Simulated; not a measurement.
# Cs_B in BP (F-43m), charge 0, part 2 of 2

Aim: the structure, spin and electronic states of Cs_B in BP (F-43m) with charge 0. The model is a cell of 54 host atoms with 1 B taken out and 1 Cs put in.

Plane-wave PAW DFT, r2SCAN; relaxation and single points of a defect supercell.

So far: The starting structure; Geometry, r2SCAN.

## (3) Single point on the relaxed structure

Level of this step: plane-wave PAW DFT, r2SCAN; single point of a neutral defect supercell on the structure relaxed with r2SCAN; PAW set soft_1.

This run also reports how far each state near the gap is spread.

Contents of q0.point/input.yaml:

```yaml
crystal:
  checkpoint: "../q0.relax.run"
  host: checkpoint
basis:
  ecutwfc: 500
  xc_grid: 2
hamiltonian:
  xc: r2scan
  pseudopotentials: { kind: paw, paw: { folder: soft_1 } }
kpoints:
  mp_grid: { grid: [2, 2, 2], shift: [0.5, 0.5, 0.5] }
scf:
  occupations: { method: fixed }
  max_iter: 80
output:
  forces: true
  eigenvalues: true
  charged_corrections:
    epsilon: 9.31
    static_epsilon: 9.42
    defect_position: [0.666667, 0.333333, 0.666667]
  eigenstates: { localisation: true }
  populations: true
  band_densities: [{ bands: [v1, v1] }, { bands: [c1, c1] }]
  write_density: true
  write_potential: true
  volumetric_format: npy
  elf: true
checkpoint:
  read: "../q0.relax.run"
  write: "../q0.point.run"
  compress: false
  write_wavefunctions: false
  write_every: 100000
```

Command:

```console
$ dft run input.yaml --threads 4 --pin off --max-ram 7536MiB --backend cpu --events-out ev --progress --plain --runs-dir out
```

Numbers of over 12 decimals in the logs are rounded to 6 here.

The log of the run:

```text
[...]
crystal.checkpoint: the structure is that of <dir>, a `relax` run, at its step 15: its result, under r2scan at a charge of 0 e; 54 atoms read, 0 with a starting moment; crystal.structure_sha256 for this input is
[...]
Crystal: 54 atoms, lattice volume = 630.129 Å³
Basis set: ecut = 500 eV, 16049 PW (Γ), exchange–correlation on 144×144×144 points (8 copies of the dense FFT grid, shifted against one another)
Bands: 165, of which v1, the nominal top of the filled ones, is band 111 counted from 1 (110 counted from 0)
Symmetry: 1 space group operations
[...]
k-points: 4 of 8 (time reversal used)
[...]
SCF iter   1: F=—  HF=-30267.925928 eV  |F-HF|=—  |Δ(HF+E_count)|=         —  Δρ=2.13e-6  dr2=2.68e-8  dr2_τ=4.82e-10  ethr=3.82e-11  ⟨swp⟩=3.0  Hψ=1554  notcnv=0
[...]
SCF iter   2: F=-30267.925928 eV  HF=-30267.925928 eV  |F-HF|=3.45e-9  |Δ(HF+E_count)|=   7.98e-9  Δρ=1.36e-6  dr2=1.06e-8  dr2_τ=1.77e-10  ethr=1.21e-11  ⟨swp⟩=9.0  Hψ=3178  notcnv=0
SCF 1 converged in 2 iterations: F = -30267.925928 eV  dr2 = 1.06e-8
[...]
SCF converged after 2 iterations
Free energy (F): -30267.925928 eV
[...]
Internal energy: -30267.925928 eV  (E = F + TS)
E sigma→0 (E₀):  -30267.925928 eV
Fermi energy:    10.665115 eV
[...]
--- Forces (eV/Å), atoms counted from 1 ---
  atom   1  B     -0.00118807    -0.00037260     0.00045912
  atom   2  P     -0.00435350     0.00467732     0.00101850
  [... 6 atoms left out ...]
  atom   9  B     -0.00035865     0.00163392    -0.00012707
  [... 1 atom left out ...]
  atom  11  B      0.00059196     0.00285293     0.00020177
  [... 10 atoms left out ...]
  atom  22  P     -0.00282683    -0.00159285     0.00383737
  [... 1 atom left out ...]
  atom  24  P      0.00151302    -0.00193765     0.00298798
  [... 3 atoms left out ...]
  atom  28  P      0.00030663    -0.00020950    -0.00492931
  atom  29  B     -0.00114059    -0.00211449    -0.00238947
  [... 10 atoms left out ...]
  atom  40  P     -0.00304381     0.00682633     0.00247865
  [... 4 atoms left out ...]
  atom  45  B      0.00222896    -0.00001460    -0.00096291
  [... 1 atom left out ...]
  atom  47  Cs     0.00246265    -0.00226837    -0.00223562
  [... 3 atoms left out ...]
  atom  51  B      0.00305562    -0.00295948    -0.00003773
  [... 3 atoms left out ...]
  max |Σ_I F_I| component: 2.84e-3 eV/Å
--- Band table (eV) ---
[...]
[... further k-points left out ...]
--- Löwdin populations: 54 sites ---
  site symbol       q [e]
     0      B      3.6447
     1      P      4.2252
  [... 6 atoms left out ...]
     8      B      3.6935
  [... 1 atom left out ...]
    10      B      3.7121
  [... 10 atoms left out ...]
    21      P      4.6232
  [... 1 atom left out ...]
    23      P      4.5169
  [... 3 atoms left out ...]
    27      P      4.4841
    28      B      3.7044
  [... 10 atoms left out ...]
    39      P      4.5586
  [... 4 atoms left out ...]
    44      B      3.6991
  [... 1 atom left out ...]
    46     Cs      7.9604
  [... 3 atoms left out ...]
    50      B      3.6693
  [... 3 atoms left out ...]
  spilling = 0.010267 (of n_electrons = 222.000000)
--- Band densities, each state counted as filled ---
  window                                       electrons  max residual (eV)  cut levels
  bands: [v1, v1]                               2.000000             2.7e-9           0
  bands: [c1, c1]                               2.000000             2.6e-5           0
```

The job ended after 21 s (4 threads of Arm Neoverse V2, shared host; peak memory 2.7 GiB).

States next to the filling edge at the first k-point, on the run's own zero (eigenstates.tsv). The participation number counts the atoms that a state is spread over, of 54; bands count from 0.

```tsv
spin	band	energy (eV)	occupation	participation	largest share on	share
both	105	8.595	2.00	42.6	B45	0.04
both	106	8.942	2.00	15.5	P28	0.14
both	107	9.111	2.00	46.5	P24	0.04
both	108	9.116	2.00	44.3	P40	0.06
both	109	9.991	2.00	11.6	P22	0.25
both	110	10.223	2.00	21.3	P40	0.15
both	111	10.328	0.00	21.7	P28	0.13
both	112	11.545	0.00	48.6	P28	0.03
both	113	11.566	0.00	49.0	P40	0.04
both	114	11.712	0.00	50.1	P14	0.03
both	115	11.911	0.00	45.1	P48	0.03
```

Löwdin populations of the atoms near the centre, and their excess over far atoms of the same element, which can also hold differences between inequivalent host sites (the log counts sites from 0):

```tsv
atom	distance from the centre (Å)	electrons	excess
Cs47	0.06	7.960	-
P28	2.66	4.484	0.222
P24	2.71	4.517	0.254
P40	2.74	4.559	0.296
P22	2.81	4.623	0.361
B29	3.23	3.704	0.063
B9	3.24	3.693	0.052
B45	3.24	3.699	0.057
```

Smooth density of the highest filled band in the ac plane at fractional y = 0.333, through the centre, with atoms of B and Cs within 0.45 Å of it.

Ten steps, logarithmic in the rise over the least value, from '_' (-0.22 × 1e-2 Å⁻³) to '@' (4.15 × 1e-2 Å⁻³), each cell a mean:
```
==++++====++++++**##**++++========++####**++++++======
====++++++++++++++****++++++++++++++************++====
==========++****++++++++++++++++++++++++++++******++==
==========++****++++++++++++++++++========++++******++
==========++++****++++==++++++++==++++++======++****++
++++======++********++++++++************++====++****++
**##**====++####**##**++++++**##**++**##**++++++**##**
##@@%%##++**%%@@%%######**++******..__**##**++++**####
##@@@@@@##**%%@@@@%%######****++**++::++##**++********
**%%@@@@%%####%%@@%%****######**++********++++**####**
++++**##%%##**######++++****####**++**##**++++**####**
==++++++**********++++++++++******++++++++++++**####**
==++++++==++++**++====++**++++****++++++++====++******
++==++++====++**++++====++++==++****++++========++****
****++========++**++==========++******++++====++++****
##%%%%**++++++++++++++++====++##%%%%****++++++++++****
##@@@@@@##**++++++++++++++++**%%@@@@%%******++++++****
**%%@@@@%%##****++++++++++++**##%%@@%%##******++++**++
++**######******++========++****######**++++++++++++++
====++++++++##%%##++======++**####++++++====++++++++++
==========++%%@@%%**========**%%@@%%**============++==
==========**%%@@@@%%++==++++++##@@@@%%**==========++++
==========++##@@@@@@**++++++++**%%@@@@##++========++++
==========++++######**====++====**####**++============
```
Columns run along a (9.6 Å), rows up along c (9.6 Å). Atoms in or near the plane, at fractional coordinates: B at (0.00, 0.00), B at (0.00, 0.33), B at (0.00, 0.67), B at (0.33, 0.00), B at (0.33, 0.33), B at (0.33, 0.67), B at (0.67, 0.00), B at (0.67, 0.33), Cs at (0.67, 0.67).

Smooth density of the lowest empty band in the ac plane at fractional y = 0.333, through the centre, with atoms of B and Cs within 0.45 Å of it.

Ten steps, logarithmic in the rise over the least value, from '_' (-0.27 × 1e-2 Å⁻³) to '@' (2.50 × 1e-2 Å⁻³), each cell a mean:
```
++**++++++******####%%##%%%%%%%%%%##**********++++++++
++++++++****############%%@@@@@@@@%%**++****##****++++
++++++++++****####******##%%@@@@@@%%##**++****####**++
++++++++++++**************####%%%%%%##**++++**######**
++++++++++++**********++******######****++++++****##**
++++++++++******************##%%##****++++++++++******
******++++**##%%######******%%%%%%******++++++++++**##
##%%%%##****%%@@%%####******##%%##::==++++************
##@@@@@@##**##@@@@%%**********####++__++****######****
**##%%@@%%##**%%%%%%**************########**##%%%%##**
******##%%%%****####**************##%%%%%%####%%%%%%##
******++************++++**##################**##%%%%##
**####**++++****++++++++****############******####%%##
****##****++++******++++++******##%%####********######
********++++**********++++++******%%%%##********######
##%%##**++++************++++**######%%##**********####
%%@@@@%%##****##########******##%%@@%%##++++**####****
##@@@@@@%%##########****######**##%%@@%%**++**######**
**##############**********##%%##****####****++**####**
++++++**++**%%%%**++++++++**##%%%%**++++**++++++****++
++++++++++##%%@@%%**++****++**%%%%%%**++++++++++++++++
++++++++++**%%@@@@##++**##**++**%%%%##**++++++++++++++
++++++++++**##@@@@%%**++********##%%##**++++++++++++**
++++++++++++**##%%####**********####******++++++++++++
```
Columns run along a (9.6 Å), rows up along c (9.6 Å). Atoms in or near the plane, at fractional coordinates: B at (0.00, 0.00), B at (0.00, 0.33), B at (0.00, 0.67), B at (0.33, 0.00), B at (0.33, 0.33), B at (0.33, 0.67), B at (0.67, 0.00), B at (0.67, 0.33), Cs at (0.67, 0.67).

Valence density in the ac plane at fractional y = 0.333, through the centre, with atoms of B and Cs within 0.45 Å of it. It is the smooth field of the valence electrons, not physical close to the nuclei.

Ten even steps from '_' (0.0 e/Å³) to '@' (1.1 e/Å³), each cell a mean:
```
++****++====++****++****++======++**++****++====++****
++==++++**++++**++++======--------======++****++++**++
--::::--==++++++==--::::::::::::::::::::::--++++++++==
::......::==++++==::..........::::..........::==++++==
::..____..::++**++::..____..::--==--::..____..::++**++
==::..____::==****==..____..--##@@%%**--..____..--****
++==::....::--++**++--..__..==@@@@**%%%%==..__..--++**
==**==--::--==**++==++--....--##%%____##%%--....::==++
++****++++==++****++**++--..::==@@**..++@@++::..::==**
**++++++**++++****++++++==--::::++%%@@@@@@**::::::==++
==------==++++++==----======--::::--**####==::::::--==
--::::..::==++++==::..::----==--::..::::::::....::--==
==::......::++**++::......::--==--::....______..::====
++--........--****==::......--==++==::..______..::==++
**==::......--++**++--::....::==****++--........--++**
==++==--::::==++++==++==--::::==**++==++==--::::--++++
++****++====++****++****++====++**##++****++====++****
++++******++++****++==++****++++******++++****++++****
------==++++++++==--::::--++++++++++==------++++++++==
::......--==++++==::......::==++++==::......::==++++==
::..____..--++**==::..____..::++**++--..____..::==**==
--..______::==****==::......::--****==::..____..--++**
++--........--****++==--::::::==++****==::......--++**
==++==::::::==++====**++==----==**++==++==--::::--++++
```
Columns run along a (9.6 Å), rows up along c (9.6 Å). Atoms in or near the plane, at fractional coordinates: B at (0.00, 0.00), B at (0.00, 0.33), B at (0.00, 0.67), B at (0.33, 0.00), B at (0.33, 0.33), B at (0.33, 0.67), B at (0.67, 0.00), B at (0.67, 0.33), Cs at (0.67, 0.67).

From the caveats of place-levels on the r2SCAN run of this state at a 2×2×2 shifted mesh, each cut to its opening words:

- charge 0: filled levels lie above empty ones at the fixed electron count

## (4) Outcome

| Property | Result |
| --- | --- |
| charge | 0 |
| total moment | none, the run has no spin polarisation |
| energy over the lowest state of this charge, uncorrected | 0.17 eV |
| energy gained in the first finished relaxation of this state as set up | 20.49 eV, from the randomly displaced start |
| largest displacement from the ideal sites | 0.85 Å |
| neighbours of Cs47 | P 2.71, P 2.72, P 2.73, P 2.76, B 3.19, B 3.20, B 3.21, B 3.21, B 3.22, B 3.23, B 3.26, B 3.26 Å |
| move of Cs47 off its site | 0.06 Å |
| states at the filling edge | highest filled above lowest empty |

At charge 0 the cell relaxes by 20.49 eV from its start (a figure that depends in part on that start) in its first finished relaxation; after the last one (r2SCAN) atoms stand up to 0.85 Å from the ideal sites. place-levels (r2SCAN) holds charge 0 at 2 μB (lowest) and 0 μB (0.17 eV over the lowest), and puts (+1/0) at 0.56 eV and (0/−1) at 1.22 eV above the valence top, with a gap of 1.41 eV. Another run of this charge, with another spin or start, lies 0.17 eV lower under r2SCAN at a 2×2×2 shifted mesh, a margin that sampling or further relaxation can turn. The energy fell by 20.489 eV from the randomly displaced start; against the sites as typed, P22 ends farthest off, by 0.85 Å, once the mean shift is taken out. Under r2SCAN at a 2×2×2 shifted mesh, the highest filled level lies above the lowest empty one, over k-points or spin channels, which fixed occupations don't describe. Keep in mind: r2SCAN makes the gap too small and tends to spread out bound carriers; spin–orbit coupling, which can matter with heavy atoms, is left out.

[Logs are printed without paths, hosts, clocks, repeated set-up lines and the standing remarks that a program may print on its own settings, such as how far it seeks lower states.]

[Hosts, paths, dates, database ids (printed as entryN), source tags and the programs' standing remarks are cut or masked in the printed files.]

[A defect's name tells the site on which it was built; relaxed atoms can leave that site.]

[For some hosts the program warned that the k-mesh of the response run may be too coarse for force constants and the static dielectric constant; such warnings are not shown here.]
